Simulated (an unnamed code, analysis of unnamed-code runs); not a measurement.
# Formation energy and levels of the substitutional impurity Zn_Al in AlAs (F-43m)

Aim: at which Fermi levels does Zn_Al in AlAs (F-43m) change its charge? The model is a cell of 64 host atoms with 1 Al taken out and 1 Zn put in.

Program: the unnamed code. Level of theory: place-levels on PBE runs: charge-transition levels and formation energies with image-charge correction and potential alignment at the atomic sites. Results are calculated unless marked as measured.

### 1. Starting point

The cell holds 64 atoms: 31 Al, 32 As and 1 Zn. Cell: a = 11.456 Å, b = 11.456 Å, c = 11.456 Å, α = 90.0°, β = 90.0°, γ = 90.0°. It derives from AlAs (space group F-43m). Nearest the centre at fractional (0.500, 0.500, 0.500): Zn57 at 0.00 Å, As53 at 2.48 Å, As31 at 2.48 Å, As8 at 2.48 Å, As46 at 2.48 Å, Al59 at 4.05 Å, Al60 at 4.05 Å, Al58 at 4.05 Å.

Coordinates:

```xyz
64
Lattice="11.4558 0.0000 0.0000 0.0000 0.0000 -11.4558 0.0000 11.4558 0.0000" Properties=species:S:1:pos:R:3 pbc="T T T"
Al    0.0000    0.0000    0.0000
Al    0.0000    2.8639   -2.8639
Al    2.8639    2.8639    0.0000
Al    2.8639    0.0000   -2.8639
As    1.4320    4.2959   -1.4320
As    1.4320    1.4320   -4.2959
As    4.2959    1.4320   -1.4320
As    4.2959    4.2959   -4.2959
Al    0.0000    5.7279    0.0000
Al    0.0000    8.5918   -2.8639
Al    2.8639    8.5918    0.0000
Al    2.8639    5.7279   -2.8639
As    1.4320   10.0238   -1.4320
As    1.4320    7.1599   -4.2959
As    4.2959    7.1599   -1.4320
As    4.2959   10.0238   -4.2959
Al    0.0000    0.0000   -5.7279
Al    0.0000    2.8639   -8.5918
Al    2.8639    2.8639   -5.7279
Al    2.8639    0.0000   -8.5918
As    1.4320    4.2959   -7.1599
As    1.4320    1.4320  -10.0238
As    4.2959    1.4320   -7.1599
As    4.2959    4.2959  -10.0238
Al    0.0000    5.7279   -5.7279
Al    0.0000    8.5918   -8.5918
Al    2.8639    8.5918   -5.7279
Al    2.8639    5.7279   -8.5918
As    1.4320   10.0238   -7.1599
As    1.4320    7.1599  -10.0238
As    4.2959    7.1599   -7.1599
As    4.2959   10.0238  -10.0238
Al    5.7279    0.0000    0.0000
Al    5.7279    2.8639   -2.8639
Al    8.5918    2.8639    0.0000
Al    8.5918    0.0000   -2.8639
As    7.1599    4.2959   -1.4320
As    7.1599    1.4320   -4.2959
As   10.0238    1.4320   -1.4320
As   10.0238    4.2959   -4.2959
Al    5.7279    5.7279    0.0000
Al    5.7279    8.5918   -2.8639
Al    8.5918    8.5918    0.0000
Al    8.5918    5.7279   -2.8639
As    7.1599   10.0238   -1.4320
As    7.1599    7.1599   -4.2959
As   10.0238    7.1599   -1.4320
As   10.0238   10.0238   -4.2959
Al    5.7279    0.0000   -5.7279
Al    5.7279    2.8639   -8.5918
Al    8.5918    2.8639   -5.7279
Al    8.5918    0.0000   -8.5918
As    7.1599    4.2959   -7.1599
As    7.1599    1.4320  -10.0238
As   10.0238    1.4320   -7.1599
As   10.0238    4.2959  -10.0238
Zn    5.7279    5.7279   -5.7279
Al    5.7279    8.5918   -8.5918
Al    8.5918    8.5918   -5.7279
Al    8.5918    5.7279   -8.5918
As    7.1599   10.0238   -7.1599
As    7.1599    7.1599  -10.0238
As   10.0238    7.1599   -7.1599
As   10.0238   10.0238  -10.0238
```

Screening for the image-charge correction: ε∞ = 9.50, ε0 = 11.56, from a response run on this crystal (DFPT, PBE) at that run's own cell.

The cell's shortest repeat is 11.5 Å.

### 2. Charge states

A transition level is the Fermi level at which two charge states cost the same, so each charge needs its own total energy, at its own relaxed structure.

Each atom starts 0.05 Å or so off its site in a random direction: a symmetric start keeps its symmetry, and would miss off-centre moves and Jahn–Teller distortions. Forces are taken at the zone centre alone. The cell holds 1 electron more than the neutral one, with a uniform background that keeps it neutral on the whole.

The sampling was tested on the host first: at the k-points planned (1x1x1 Gamma-centred) its energy lies 0.061 eV an atom from the dense-mesh value, so the final energies take a denser sampling.

One of the inputs; charge, spin and start change from state to state.

File qm1.relax_smeared/input.yaml:

```yaml
crystal:
  lattice:
    - [5.72788361, 0.0, 0.0]
    - [0.0, 0.0, -5.72788361]
    - [0.0, 5.72788361, 0.0]
  atoms:
    - { symbol: Al, position: [0.0, 0.0, 0.0] }
    - { symbol: Al, position: [0.0, 0.5, 0.5] }
    - { symbol: Al, position: [0.5, 0.0, 0.5] }
    - { symbol: Al, position: [0.5, 0.5, 0.0] }
    - { symbol: As, position: [0.25, 0.25, 0.75] }
    - { symbol: As, position: [0.25, 0.75, 0.25] }
    - { symbol: As, position: [0.75, 0.25, 0.25] }
    - { symbol: As, position: [0.75, 0.75, 0.75] }
  supercell: [2, 2, 2]
  defects: [{ substitution: { at: 56, symbol: Zn } }]
total_charge: -1
basis:
  ecutwfc: 420
  xc_grid: 2
hamiltonian:
  xc: pbe
kpoints:
  mp_grid: { grid: [1, 1, 1] }
scf:
  occupations: { method: fermi_dirac, width: 0.01 }
  max_iter: 100
output:
  forces: true
  charged_corrections: { epsilon: 9.5, static_epsilon: 11.56 }
relax:
  f_tol: 0.01
  max_steps: 80
  random_displacement: { amplitude: 0.05, seed: 2344 }
checkpoint:
  write: "../qm1.relax_smeared.run"
  compress: false
  write_wavefunctions: true
  write_every: 100000
```

The run is started by

```console
> dft run input.yaml --threads 4 --pin off --max-ram 14131MiB --backend cpu --events-out ev --progress --plain --runs-dir out
```

Defect states can disperse in a cell of this size, so the energy is taken again at a 2×2×2 shifted mesh, on the relaxed structure.

The run of this state that the levels use, under PBE:

File qm1.point/input.yaml:

```yaml
crystal:
  checkpoint: "../qm1.relax_smeared.run"
  host: checkpoint
total_charge: -1
basis:
  ecutwfc: 420
  xc_grid: 2
hamiltonian:
  xc: pbe
kpoints:
  mp_grid: { grid: [2, 2, 2], shift: [0.5, 0.5, 0.5] }
scf:
  occupations: { method: fermi_dirac, width: 0.01 }
  max_iter: 100
output:
  forces: true
  eigenvalues: true
  charged_corrections:
    epsilon: 9.5
    static_epsilon: 11.56
    defect_position: [0.5, 0.5, 0.5]
  eigenstates: { localisation: true }
  populations: true
  band_densities: [{ bands: [v1, v1] }, { bands: [c1, c1] }]
  write_density: true
  write_potential: true
  volumetric_format: npy
  elf: true
checkpoint:
  read: "../qm1.relax_smeared.run"
  write: "../qm1.point.run"
  compress: false
  write_wavefunctions: false
  write_every: 100000
```

Relaxations under PBE at the zone centre alone; times on 4 threads of Arm Neoverse V2, shared host:

| charge | moment (μB) | occupations | outcome | steps | largest displacement against the far atoms (Å) | time |
| --- | --- | --- | --- | --- | --- | --- |
| 0 | 1 | fermi-dirac | converged | 9 | 0.03 | 3.2 min |
| −1 | 0 | fermi-dirac | converged | 5 | 0.03 | 47 s |

Single points under PBE at a 2×2×2 shifted mesh; times on 4 threads of Arm Neoverse V2, shared host:

| charge | moment (μB) | occupations | outcome | time |
| --- | --- | --- | --- | --- |
| 0 | 1 | fermi-dirac | converged | 5.1 min |
| −1 | 0 | fermi-dirac | converged | 2.5 min |

Distances (Å) from Zn57 to the nearest atoms after relaxation with PBE:

| charge | moment (μB) | 1. | 2. | 3. | 4. | 5. | 6. |
| --- | --- | --- | --- | --- | --- | --- | --- |
| −1 | 0 | As 2.48 | As 2.48 | As 2.48 | As 2.48 | Al 4.03 | Al 4.03 |
| 0 | 1 | As 2.47 | As 2.47 | As 2.47 | As 2.52 | Al 4.02 | Al 4.02 |

### 3. place-levels, PBE

A charged cell interacts with its images and the background, and its potential has another zero than the host's. place-levels removes the first by a point-charge model, screened by the static dielectric constant since the ions have relaxed around the charge, and the second by comparing potentials at atoms far from the defect.

The host is a run of the defect-free crystal in the same cutoffs, grids and k-points, so that basis and sampling errors cancel in part in the differences. The host is run in a cell of 8 atoms on a matching mesh. Its band edges are searched through the zone by a band path, so the gap is smaller than, or equal to, that on the mesh. Chemical potentials are energies per atom of Al (fcc) and Zn (hcp), run with the same functional and cutoff.

File levels.point.yaml:

```yaml
host:
  run: host.point.run
states: [q0_M1.point.run, qm1.point.run]
geometry_from:
  q0_M1.point.run: q0_M1.relax_smeared.run
  qm1.point.run: qm1.relax_smeared.run
chemical_potentials:
  Al:
    energy: -537.508027
    dataset: <sha256 of the dataset>
  Zn:
    energy: -3319.026071
    dataset: "<sha256 of the dataset>"
epsilon: 9.5
static_epsilon: 11.56
vertical:
  - { from: qm1.point.run, to: qm1.point_neutral.run }
```

The run is started by

```console
> dft place-levels levels.point.yaml -- --threads 4 --pin off --max-ram 14131MiB
```

Numbers of over 12 decimals in the logs are rounded to 6 here.

What it wrote:

```text
[... repeated set-up lines and file paths are left out, and long positions are rounded to six places ...]
(0/-1) 0.097 eV above the valence edge, 1.406 eV under the conduction edge
formation energy of charge 0: +1.319 eV with the Fermi level at the valence edge
formation energy of charge -1: +1.416 eV with the Fermi level at the valence edge
vertical -1 to 0: no energy, since no alignment is typed
  the change from vertical[0].from (qm1.point.run) to vertical[0].to (qm1.point_neutral.run): by its potential at epsilon 9.5 it stands at 0.500 0.499 0.500, with an rms radius of about 6.5 Å (3.8 3.8 3.8 Å across the planes of the cell's vectors); [...]
  edges by pbe, gap 1.504 eV; the host is sampled to repeats of 32.40 Å
  the defect's cells are sampled to repeats of 32.40 Å, like sampling
  charge 0: +0.000 eV for its dipole among its images, +0.000 omitted
  states[0] (q0_M1.point.run): levels filled in part (TS 0.008 eV): its energy is of no whole electron's
  charge -1: -175401.7895 eV with its correction of +0.129 eV, at epsilon 11.56, aligned at sites: +0.0250 eV, mean over 35 atomic sites at or beyond 5.73 Å from the defect at [0.5000, 0.5000, 0.5000], with +0.000000 for the charge's moments and without [...]
  of states[1] (qm1.point.run): it parts from the run at its places by a charge that spreads by about 3.8 Å along one vector (2 Å or more is wide), by its potential at epsilon 9.5, taken for that of held ions (one typed too small widens it), where the cell [...]
  of vertical[0].from (qm1.point.run): it parts from the run at its places by a charge that spreads by about 3.8 Å along one vector (2 Å or more is wide), by its potential at epsilon 9.5, taken for that of held ions (one typed too small widens it), where the [...]
  vertical[0].to (qm1.point_neutral.run): levels filled in part (TS 0.014 eV): its energy is of no whole electron's
```

Elapsed: 0.17 s, on 4 threads of Arm Neoverse V2, shared host.

Levels between the charges placed, in eV above the valence top:

|  | gap (eV) | (0/−1) |
| --- | --- | --- |
| PBE | 1.50 | 0.10 |

Corrections by state:

| charge | moment (μB) | image terms and alignment (eV) | band filling (eV) | ε used | over the lowest of its charge, as the program ranks them, band filling apart (eV) |
| --- | --- | --- | --- | --- | --- |
| 0 | 1.0 | 0.000 | - | - | 0.000 |
| −1 | 0.0 | 0.129 | - | 11.56 | 0.000 |

The charged structures listed were also run neutral, and place-levels reads from each pair, by the potential or the spins, how wide the charge is by which they differ; that can be the carrier of either run.

| charge | rms radius (Å) | spread where it is widest against the cell (Å) | wide from (Å) | reading |
| --- | --- | --- | --- | --- |
| −1 | 6.5 | 3.75 | 1.98 | wide |

The neutral runs of these pairs need not share the spin of the lowest neutral state, and very wide values only mean spread over the cell.

From the program's caveats on the states, each cut to its opening words:

- charge −1: it parts from the run at its places by a charge that spreads by about 3.8 Å along one vector (2 Å or more is wide), by its potential at epsilon 9.5, taken for [...]

The host's formation energy from the elements is -0.485 eV per atom; it sets how far the chemical potentials can move.

Limit set by the element alone; other compounds of these elements are not counted. Chemical potentials from the elements' reference states: Al 0.00 eV, As -0.97 eV, Zn 0.00 eV. Formation energies (Al-rich), with the Fermi level at the valence top and at the conduction bottom (gap 1.50 eV):

| charge | at valence top (eV) | at conduction bottom (eV) | correction included (eV) |
| --- | --- | --- | --- |
| 0 | 1.32 | 1.32 | 0.00 |
| −1 | 1.42 | -0.09 | 0.13 |

```
Fermi level (eV)  lowest formation energy (eV)
            0.00                          1.32
            0.14                          1.28
            0.27                          1.14
            0.41                          1.01
            0.55                          0.87
            0.68                          0.73
            0.82                          0.60
            0.96                          0.46
            1.09                          0.32
            1.23                          0.19
            1.37                          0.05
            1.50                         -0.09
```

Limit set by the element alone; other compounds of these elements are not counted. Chemical potentials from the elements' reference states: As 0.00 eV, Al -0.97 eV, Zn 0.00 eV. Formation energy by charge state (As-rich; gap 1.50 eV):

| charge | at valence top (eV) | at conduction bottom (eV) | correction included (eV) |
| --- | --- | --- | --- |
| 0 | 0.35 | 0.35 | 0.00 |
| −1 | 0.45 | -1.06 | 0.13 |

Fermi level (eV), lowest formation energy (eV) and a bar from the least value:
```
     0.00       0.35 ##############################
     0.14       0.31 #############################
     0.27       0.17 ##########################
     0.41       0.04 #######################
     0.55      -0.10 ####################
     0.68      -0.24 ##################
     0.82      -0.37 ###############
     0.96      -0.51 ############
     1.09      -0.65 #########
     1.23      -0.78 ######
     1.37      -0.92 ###
     1.50      -1.06
```

### 4. What came out

| Quantity | Value |
| --- | --- |
| gap of the host | 1.50 eV (PBE) |
| level (0/minus 1) | 0.10 eV above the valence top |
| lowest of the charges placed, just above the valence top (0.02 eV) | 0 |
| lowest of the charges placed, just below the conduction bottom (0.02 eV) | −1 |
| lowest formation energy at mid-gap of the charges run, Al-rich | 0.66 eV |
| lowest formation energy at mid-gap of the charges run, As-rich | -0.31 eV |

**Reading.** Of the charges placed (−1 and 0), the lowest changes at 0.10 eV (0/−1) above the valence top, in a gap of 1.50 eV. (0/−1) lies nearer to a band edge than the share of the finite-size correction in it (0.13 eV), and that correction holds for a localised charge alone. (0/−1) lies 0.10 eV from a band edge, less than the doubt on such levels. Charges above 0 and below −1 were not placed, so these runs say nothing of levels that involve them. States placed: 0 at 1 μB; −1 at 0 μB. Other spin states or structures, where not listed, weren't placed. Zn is taken at its element; compounds, which aren't counted here, bound the chemical potentials and would shift these formation energies. What this leaves open: PBE makes the gap too small and tends to spread out bound carriers.

[Logs are printed without paths, hosts, clocks, repeated set-up lines and the standing remarks that a program may print on its own settings, such as how far it seeks lower states.]

[Hosts, paths, dates, database ids (printed as entryN), source tags and the programs' standing remarks are cut or masked in the printed files.]

[Where a table of states has a column of steps, it counts the stored structures, which are thinned; the runs took as many ionic steps or more.]

[A defect's name tells the site on which it was built; relaxed atoms can leave that site.]

[For some hosts the program warned that the k-mesh of the response run may be too coarse for force constants and the static dielectric constant; such warnings are not shown here.]
